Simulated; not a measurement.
**Decaying states in the gap of CaCl2**

Aim: the decay constants that govern tunnelling through CaCl2.

Method: PBE DFT, plane waves, PAW files, in the first sound run; inputs show where later runs differ.

This is a report of a sequence of runs, with most program output left out.

## 1. Set-up

It takes space group Fm-3m (No. 225, cubic). Conventional cell: a = 6.710 Å, b = 6.710 Å, c = 6.710 Å, α = 90.00°, β = 90.00°, γ = 90.00°. Nearest to Ca lie 8 Cl at 2.91 Å. Nearest to Cl lie 4 Ca at 2.91 Å. Farther neighbours and most contacts between anions are not listed.

## 2. Band edges

The energy window and the wavevectors of the next steps follow from the band edges, so these are searched first, off the mesh as well.

Contents of input.yaml:

```yaml
crystal:
  lattice:
    - [0.0, 3.35497126, 3.35497126]
    - [3.35497126, 0.0, 3.35497126]
    - [3.35497126, 3.35497126, 0.0]
  atoms:
    - { symbol: Ca, position: [0.0, 0.0, 0.0] }
    - { symbol: Cl, position: [0.25, 0.25, 0.25] }
    - { symbol: Cl, position: [0.75, 0.75, 0.75] }
kpoints:
  mp_grid: { grid: [6, 6, 6] }
  band_path: { path: [VBM, CBM], npoints: 30 }
scf:
  occupations: { method: fixed }
hamiltonian:
  xc: pbe
output:
  eigenvalues: true
```

Run with:

```console
dft run input.yaml --threads 2 --pin off --max-ram 4096MiB --backend cpu --events-out ev --progress --plain --runs-dir out
```

Elapsed: 5.5 s, on 2 threads of Arm Neoverse N1, shared host; peak memory 0.27 GiB.

Numbers from this step:

* free energy: -3982.9271 eV
* Fermi energy: 3.402 eV
* gap on the k-mesh: 4.866 eV
* gap on path: 4.866 eV, by band count; negative where bands overlap
* direct gap on path: 4.866 eV
* edge places on path: 0, 0 1/A along the path

Levels at VBM (eV): -3.37, -2.51, -2.51, -0.48, -0.48, 0.00, 4.87, 6.09, 6.24, 6.60.

The searched edges give 4.87 eV, as on the mesh.

## 3. Complex bands, plane (110), k-mesh 9×9×9

This step: PBE DFT, plane waves, PAW files; complex bands by layer matching along the plane's normal.

The same crystal is laid in a cell whose first two vectors span the (110) plane (indices of the standard conventional cell, whose axes can be ordered otherwise than in the bulk input). At fixed energy and wavevector in the plane the solver finds all kz, real and complex. A few wavevectors are listed, (0, 0) and (-0.5, 0) in units of the plane's reciprocal vectors; the slowest state needn't be among them.

Contents of input.yaml:

```yaml
crystal:
  lattice:
    - [4.7446458573, 0.0, 0.0]
    - [0.0, 6.70994252, 0.0]
    - [2.3723229286, 3.35497126, 2.3723229286]
  atoms:
    - { symbol: Ca, position: [0.0, 0.0, 0.0] }
    - { symbol: Cl, position: [0.5, 0.25, 0.0] }
    - { symbol: Cl, position: [0.5, 0.75, 0.0] }
kpoints:
  mp_grid: { grid: [9, 9, 9] }
scf:
  occupations: { method: fixed }
hamiltonian:
  xc: pbe
output:
  eigenvalues: true
  transmission:
    leads: [[0, 0]]
    kpoints: [[0.0, 0.0], [-0.5, 0.0]]
    e_range: [-1.0, 5.87]
    de: 0.17
```

The job ended after 2.2 min (2 threads; peak memory 0.62 GiB).

This step gave:

* free energy: -3982.9272 eV
* Fermi energy: 3.377 eV
* gap on the k-mesh: 4.922 eV
* level to which the leads are filled: 2.461 eV from the Fermi level
* decay constant at the filling level, zone centre: 0.3795 Å⁻¹
* decay constant at the filling level, slowest listed point: 0.3795 Å⁻¹

K parallel (0, 0); values up to 1.5 1/Å, a degenerate pair printed once or twice; energies at which all values exceed this have no row. The Im kz of the slowest decaying states by energy, zero at the highest filled level on the SCF mesh:

| energy (eV) | decay 1 (Å⁻¹) | decay 2 (Å⁻¹) | decay 3 (Å⁻¹) | decay 4 (Å⁻¹) |
| --- | --- | --- | --- | --- |
| -1.00 | 0.605 | 0.681 | 0.736 | 0.762 |
| -0.66 | 0.579 | 0.613 | 0.627 | 0.697 |
| -0.32 | 0.146 | 0.185 | 0.188 | 0.216 |
| 0.02 | 0.241 | 0.306 | 0.310 | 0.332 |
| 0.36 | 0.294 | 0.379 | 0.395 | 0.417 |
| 0.70 | 0.330 | 0.426 | 0.472 | 0.477 |
| 1.04 | 0.353 | 0.458 | 0.517 | 0.522 |
| 1.38 | 0.369 | 0.480 | 0.547 | 0.557 |
| 1.72 | 0.378 | 0.494 | 0.564 | 0.567 |
| 2.06 | 0.381 | 0.502 | 0.545 | 0.579 |
| 2.40 | 0.379 | 0.505 | 0.523 | 0.585 |
| 2.74 | 0.373 | 0.498 | 0.502 | 0.586 |
| 3.08 | 0.362 | 0.468 | 0.493 | 0.583 |
| 3.42 | 0.347 | 0.434 | 0.480 | 0.575 |
| 3.76 | 0.325 | 0.392 | 0.460 | 0.564 |
| 4.10 | 0.298 | 0.339 | 0.432 | 0.539 |
| 4.44 | 0.261 | 0.267 | 0.393 | 0.501 |
| 4.78 | 0.140 | 0.210 | 0.334 | 0.453 |
| 5.12 | 0.130 | 0.226 | 0.301 | 0.388 |
| 5.46 | 0.266 | 0.428 | 0.595 | 0.706 |
| 5.80 | 0.194 | 0.257 | 0.369 | 0.552 |

K parallel (-0.5, 0); values up to 1.5 1/Å, a degenerate pair printed once or twice; energies at which all values exceed this have no row. Im kz of the slowest decaying states against energy, zero at the highest filled level on the SCF mesh:

| energy (eV) | decay 1 (Å⁻¹) | decay 2 (Å⁻¹) | decay 3 (Å⁻¹) | decay 4 (Å⁻¹) |
| --- | --- | --- | --- | --- |
| -1.00 | 0.584 | 0.669 | 1.35 | 1.42 |
| -0.66 | 0.491 | 0.595 | 1.31 | 1.39 |
| -0.49 | 0.245 | 0.596 | 1.29 | 1.37 |
| -0.15 | 0.294 | 0.485 | 0.590 | 1.25 |
| 0.02 | 0.372 | 0.580 | 0.597 | 1.23 |
| 0.36 | 0.238 | 0.526 | 0.728 | 1.18 |
| 0.70 | 0.323 | 0.563 | 0.816 | 1.14 |
| 0.87 | 0.354 | 0.579 | 0.855 | 1.11 |
| 1.21 | 0.401 | 0.606 | 0.952 | 1.06 |
| 1.38 | 0.420 | 0.617 | 1.01 | 1.04 |
| 1.72 | 0.45 | 0.637 | 0.984 | 1.000 |
| 2.06 | 0.472 | 0.654 | 0.928 | 0.988 |
| 2.23 | 0.480 | 0.662 | 0.900 | 0.981 |
| 2.57 | 0.493 | 0.674 | 0.842 | 0.965 |
| 2.74 | 0.497 | 0.642 | 0.716 | 0.814 |
| 3.08 | 0.501 | 0.571 | 0.757 | 0.805 |
| 3.42 | 0.500 | 0.518 | 0.701 | 0.904 |
| 3.59 | 0.491 | 0.498 | 0.674 | 0.900 |
| 3.93 | 0.432 | 0.489 | 0.618 | 0.876 |
| 4.10 | 0.397 | 0.482 | 0.589 | 0.862 |
| 4.44 | 0.310 | 0.463 | 0.527 | 0.832 |
| 4.78 | 0.160 | 0.436 | 0.457 | 0.798 |
| 4.95 | 0.416 | 0.419 | 0.78 | 0.795 |
| 5.29 | 0.308 | 0.373 | 0.708 | 0.739 |
| 5.46 | 0.219 | 0.343 | 0.657 | 0.716 |
| 5.80 | 0.105 | 0.254 | 0.532 | 0.661 |

At the listed wavevectors the last open channel is at +0.02 eV and the next at +4.95 eV on the grid. At +2.40 eV, the grid energy nearest the filling level (the middle of the gap on the SCF mesh), the slowest state at the listed wavevectors decays with κ = 0.380 Å⁻¹, its amplitude falling by e over 2.6 Å. Through 1 nm of this crystal that state's transmission falls by exp(−2 × 0.380 Å⁻¹ × 10 Å) = 5.1e-4.

## 4. Decay over the two-dimensional zone, plane (110), k-mesh 9×9×9

The listed points could miss the slowest state, so one energy near mid-gap is solved on a mesh of 12×12.

input.yaml: that of step 3 with these lines changed.

```diff
@@ -17,6 +17,2 @@
   eigenvalues: true
-  transmission:
-    leads: [[0, 0]]
-    kpoints: [[0.0, 0.0], [-0.5, 0.0]]
-    e_range: [-1.0, 5.87]
-    de: 0.17
+  transmission: { leads: [[0, 0]], kmesh: [12, 12], e_range: [2.43, 2.44], de: 0.05 }
```

Run time: 2.3 min. Hardware: 2 threads; peak memory 0.57 GiB.

Numbers from this step:

* least decay constant on the mesh: 0.3791 Å⁻¹

Slowest decay constant (1/Å; 0 where a channel is open) over k1 and k2. At 2.4300 eV from the Fermi level.

Values, 12 rows by 12 columns:
```
0.509 0.562 0.546 0.554 0.531 0.501 0.443 0.501 0.531 0.554 0.546 0.562
0.505 0.533 0.532 0.543 0.507 0.484 0.424 0.484 0.507 0.543 0.532 0.533
0.499 0.515 0.521 0.525 0.490 0.469 0.407 0.469 0.490 0.525 0.521 0.515
0.493 0.503 0.514 0.510 0.477 0.458 0.393 0.458 0.477 0.510 0.514 0.503
0.490 0.496 0.510 0.502 0.470 0.451 0.383 0.451 0.470 0.502 0.510 0.496
0.488 0.494 0.508 0.499 0.467 0.448 0.379 0.448 0.467 0.499 0.508 0.494
0.490 0.496 0.510 0.502 0.470 0.451 0.383 0.451 0.470 0.502 0.510 0.496
0.493 0.503 0.514 0.510 0.477 0.458 0.393 0.458 0.477 0.510 0.514 0.503
0.499 0.515 0.521 0.525 0.490 0.469 0.407 0.469 0.490 0.525 0.521 0.515
0.505 0.533 0.532 0.543 0.507 0.484 0.424 0.484 0.507 0.543 0.532 0.533
0.509 0.562 0.546 0.554 0.531 0.501 0.443 0.501 0.531 0.554 0.546 0.562
0.511 0.597 0.564 0.573 0.563 0.521 0.463 0.521 0.563 0.573 0.564 0.597
```
Columns: k1 (b1) from -0.5 to 0.417; rows upwards: k2 (b2) from -0.5 to 0.417.

The least value on the mesh is 0.379 Å⁻¹ at +2.43 eV. At that energy the listed points give about 0.379 Å⁻¹ by interpolation, so the mesh holds no clearly slower state.

## 5. Decaying states in the gap, plane (111), k-mesh 7×7×7

The same for the (111) plane, at (0, 0), (-0.5, 0) and (0.5, 0) (two of them one point), to see how the decay depends on direction.

Contents of input.yaml:

```yaml
crystal:
  lattice:
    - [4.7446458573, 0.0, 0.0]
    - [2.3723229286, 4.1089838444, 0.0]
    - [0.0, 2.7393225629, 3.8739871202]
  atoms:
    - { symbol: Ca, position: [0.0, 0.0, 0.0] }
    - { symbol: Cl, position: [0.25, 0.5, 0.75] }
    - { symbol: Cl, position: [0.75, 0.5, 0.25] }
kpoints:
  mp_grid: { grid: [7, 7, 7] }
scf:
  occupations: { method: fixed }
hamiltonian:
  xc: pbe
output:
  eigenvalues: true
  transmission:
    leads: [[0, 0]]
    kpoints: [[0.0, 0.0], [-0.5, 0.0], [0.5, 0.0]]
    e_range: [-1.0, 5.87]
    de: 0.14
```

Elapsed: 70 s, on 2 threads; peak memory 0.42 GiB.

This step gave:

```yaml
free_energy: -3982.9271 eV
fermi_energy: 3.360 eV
gap_on_the_k_mesh: 4.959 eV
level_to_which_the_leads_are_filled: 2.479 eV from the Fermi level
decay_constant_at_the_filling_level_zone_centre: 0.4021 Å⁻¹
decay_constant_at_the_filling_level_slowest_listed_point: 0.4021 Å⁻¹
```

K parallel (0, 0); values up to 1.5 1/Å, a degenerate pair printed once or twice; energies at which all values exceed this have no row. Im kz of the slowest decaying states against energy, zero at the highest filled level on the SCF mesh:

| energy (eV) | decay 1 (Å⁻¹) | decay 2 (Å⁻¹) | decay 3 (Å⁻¹) | decay 4 (Å⁻¹) |
| --- | --- | --- | --- | --- |
| -1.000 | 0.643 | 0.999 | - | - |
| -0.440 | 0.0698 | 0.0990 | 0.666 | 0.994 |
| -0.020 | 0.254 | 0.360 | 0.672 | 0.990 |
| 0.540 | 0.343 | 0.485 | 0.670 | 0.982 |
| 0.960 | 0.377 | 0.534 | 0.663 | 0.974 |
| 1.520 | 0.401 | 0.569 | 0.649 | 0.957 |
| 1.940 | 0.407 | 0.580 | 0.635 | 0.941 |
| 2.500 | 0.402 | 0.579 | 0.610 | 0.913 |
| 3.060 | 0.384 | 0.562 | 0.581 | 0.878 |
| 3.480 | 0.362 | 0.539 | 0.554 | 0.845 |
| 4.040 | 0.318 | 0.490 | 0.512 | 0.789 |
| 4.460 | 0.271 | 0.433 | 0.474 | 0.736 |
| 5.020 | 0.168 | 0.296 | 0.411 | 0.638 |
| 5.440 | 0.349 | 0.519 | 0.993 | 1.46 |

K parallel (-0.5, 0); values up to 1.5 1/Å, a degenerate pair printed once or twice; energies at which all values exceed this have no row. Im kz of the slowest decaying states against energy, zero at the highest filled level on the SCF mesh:

| energy (eV) | decay 1 (Å⁻¹) | decay 2 (Å⁻¹) | decay 3 (Å⁻¹) | decay 4 (Å⁻¹) |
| --- | --- | --- | --- | --- |
| -1.00 | 0.555 | 0.920 | 1.15 | 1.31 |
| -0.72 | 0.543 | 0.889 | 1.13 | 1.27 |
| -0.44 | 0.511 | 0.860 | 1.11 | 1.23 |
| -0.16 | 0.324 | 0.438 | 0.835 | 1.09 |
| -0.02 | 0.392 | 0.475 | 0.824 | 1.08 |
| 0.12 | 0.139 | 0.447 | 0.504 | 0.813 |
| 0.40 | 0.290 | 0.536 | 0.550 | 0.795 |
| 0.68 | 0.377 | 0.585 | 0.609 | 0.780 |
| 0.96 | 0.438 | 0.616 | 0.675 | 0.767 |
| 1.24 | 0.484 | 0.646 | 0.746 | 0.756 |
| 1.52 | 0.518 | 0.677 | 0.745 | 0.797 |
| 1.80 | 0.543 | 0.698 | 0.725 | 0.735 |
| 2.08 | 0.558 | 0.676 | 0.705 | 0.724 |
| 2.36 | 0.563 | 0.644 | 0.703 | 0.714 |
| 2.50 | 0.561 | 0.633 | 0.700 | 0.708 |
| 2.78 | 0.546 | 0.620 | 0.690 | 0.697 |
| 3.06 | 0.521 | 0.612 | 0.676 | 0.684 |
| 3.34 | 0.490 | 0.605 | 0.659 | 0.670 |
| 3.62 | 0.454 | 0.595 | 0.640 | 0.655 |
| 3.90 | 0.411 | 0.583 | 0.617 | 0.638 |
| 4.18 | 0.359 | 0.567 | 0.592 | 0.618 |
| 4.46 | 0.291 | 0.546 | 0.562 | 0.595 |
| 4.74 | 0.185 | 0.519 | 0.529 | 0.569 |
| 5.02 | 0.486 | 0.490 | 0.536 | 0.606 |
| 5.30 | 0.441 | 0.443 | 0.493 | 0.495 |
| 5.58 | 0.323 | 0.380 | 0.385 | 0.436 |
| 5.86 | 0.278 | 0.284 | 0.323 | 0.590 |

K parallel (0.5, 0); values up to 1.5 1/Å, a degenerate pair printed once or twice; energies at which all values exceed this have no row. The Im kz of the slowest decaying states by energy, zero at the highest filled level on the SCF mesh:

| energy (eV) | decay 1 (Å⁻¹) | decay 2 (Å⁻¹) | decay 3 (Å⁻¹) | decay 4 (Å⁻¹) |
| --- | --- | --- | --- | --- |
| -1.00 | 0.555 | 0.920 | 1.15 | 1.31 |
| -0.72 | 0.543 | 0.889 | 1.13 | 1.27 |
| -0.44 | 0.511 | 0.860 | 1.11 | 1.23 |
| -0.16 | 0.324 | 0.438 | 0.835 | 1.09 |
| -0.02 | 0.392 | 0.475 | 0.824 | 1.08 |
| 0.12 | 0.139 | 0.447 | 0.504 | 0.813 |
| 0.40 | 0.290 | 0.536 | 0.550 | 0.795 |
| 0.68 | 0.377 | 0.585 | 0.609 | 0.780 |
| 0.96 | 0.438 | 0.616 | 0.675 | 0.767 |
| 1.24 | 0.484 | 0.646 | 0.746 | 0.756 |
| 1.52 | 0.518 | 0.677 | 0.745 | 0.797 |
| 1.80 | 0.543 | 0.698 | 0.725 | 0.735 |
| 2.08 | 0.558 | 0.676 | 0.705 | 0.724 |
| 2.36 | 0.563 | 0.644 | 0.703 | 0.714 |
| 2.50 | 0.561 | 0.633 | 0.700 | 0.708 |
| 2.78 | 0.546 | 0.620 | 0.690 | 0.697 |
| 3.06 | 0.521 | 0.612 | 0.676 | 0.684 |
| 3.34 | 0.490 | 0.605 | 0.659 | 0.670 |
| 3.62 | 0.454 | 0.595 | 0.640 | 0.655 |
| 3.90 | 0.411 | 0.583 | 0.617 | 0.638 |
| 4.18 | 0.359 | 0.567 | 0.592 | 0.618 |
| 4.46 | 0.291 | 0.546 | 0.562 | 0.595 |
| 4.74 | 0.185 | 0.519 | 0.529 | 0.569 |
| 5.02 | 0.486 | 0.490 | 0.536 | 0.606 |
| 5.30 | 0.441 | 0.443 | 0.493 | 0.495 |
| 5.58 | 0.323 | 0.380 | 0.385 | 0.436 |
| 5.86 | 0.278 | 0.284 | 0.323 | 0.590 |

At the listed wavevectors the last open channel is at -0.02 eV and the next at +5.02 eV on the grid. At +2.50 eV, the grid energy nearest the filling level (the middle of the gap on the SCF mesh), the slowest state at the listed wavevectors decays with κ = 0.402 Å⁻¹, its amplitude falling by e over 2.5 Å; the first such run, plane (110), gave 0.380 Å⁻¹.

## 6. Decay over the two-dimensional zone, plane (111), k-mesh 7×7×7

input.yaml, the sections that differ from step 5:

```yaml
output:
  eigenvalues: true
  transmission: { leads: [[0, 0]], kmesh: [12, 12], e_range: [2.43, 2.44], de: 0.05 }
# crystal, kpoints, scf, hamiltonian: as in step 5
```

Elapsed: 22 s, on 2 threads; peak memory 0.43 GiB.

This step gave:

- least decay constant on the mesh: 0.4034 Å⁻¹

Slowest decay constant (1/Å; 0 where a channel is open) over k1 and k2. At 2.4300 eV from the Fermi level.

Ten even steps from '0' (0.403) to '9' (0.592):
```
878878899998
988899998999
988999677699
979987464789
889976226799
889642024698
899762267998
998746478997
999677699988
999989999888
889999887887
889998889998
```
Columns: k1 (b1) from -0.5 to 0.417; rows upwards: k2 (b2) from -0.5 to 0.417.

The least value on the mesh is 0.403 Å⁻¹ at +2.43 eV. At that energy the listed points give about 0.403 Å⁻¹ by interpolation, so the mesh holds no clearly slower state.

## 7. A check of the settings

This step: PBE DFT, plane waves, PAW files; complex bands by layer matching along the plane's normal; changed: output.transmission.bias = [0.5], scf.max_iter = 80.

This run repeats an earlier one, its twin (the complex run, plane (110)), with two settings changed (scf.max_iter, output.transmission.bias; files written aside). The setting was drawn as a possible misstep, on purpose. Where the input is shown as a difference, that is against the step before, not the twin.

Contents of input.yaml:

```yaml
crystal:
  lattice:
    - [4.7446458573, 0.0, 0.0]
    - [0.0, 6.70994252, 0.0]
    - [2.3723229286, 3.35497126, 2.3723229286]
  atoms:
    - { symbol: Ca, position: [0.0, 0.0, 0.0] }
    - { symbol: Cl, position: [0.5, 0.25, 0.0] }
    - { symbol: Cl, position: [0.5, 0.75, 0.0] }
kpoints:
  mp_grid: { grid: [9, 9, 9] }
scf:
  occupations: { method: fixed }
  max_iter: 80
hamiltonian:
  xc: pbe
output:
  eigenvalues: true
  transmission:
    leads: [[0, 0]]
    kpoints: [[0.0, 0.0], [-0.5, 0.0]]
    e_range: [-1.0, 5.87]
    de: 0.17
    bias: [0.5]
```

The job ended after 0.03 s (2 threads; peak memory 0.04 GiB).

The program refused the input before any cycle.

The program's message: “Error: YAML parse error: error: line 24 column 5: unknown field `bias`, expected one of leads, temperature, e_range, de, kmesh, mesh_tolerance, kpoints, reduced_basis”

The change that led to it: output.transmission.bias = [0.5].

## 8. Results

| Quantity | Value |
| --- | --- |
| band gap | 4.87 eV |
| least decay constant at mid-gap, normal to (110) | 0.380 Å⁻¹ |
| least decay constant at mid-gap, normal to (111) | 0.402 Å⁻¹ |
| least decay constant on a mesh, normal to (110) | 0.379 Å⁻¹ |
| least decay constant on a mesh, normal to (111) | 0.403 Å⁻¹ |

What this shows: With PBE, the slowest decay at the wavevectors tried is κ = 0.380 Å⁻¹, normal to (110). Through such a film the transmission near mid-gap falls as exp(−2κd), a factor of ten every 3.0 Å. The directions tried decay at nearly the same rate. A free electron under a barrier of half the gap would need a mass of 0.23 mₑ to decay at this rate. A semilocal functional narrows gaps, so real decay constants are likely larger.

[Logs are printed without paths, hosts, clocks, repeated set-up lines and the standing remarks that a program may print on its own settings, such as how far it seeks lower states.]

[Hosts, paths, dates, database ids (printed as entryN), source tags and the programs' standing remarks are cut or masked in the printed files.]
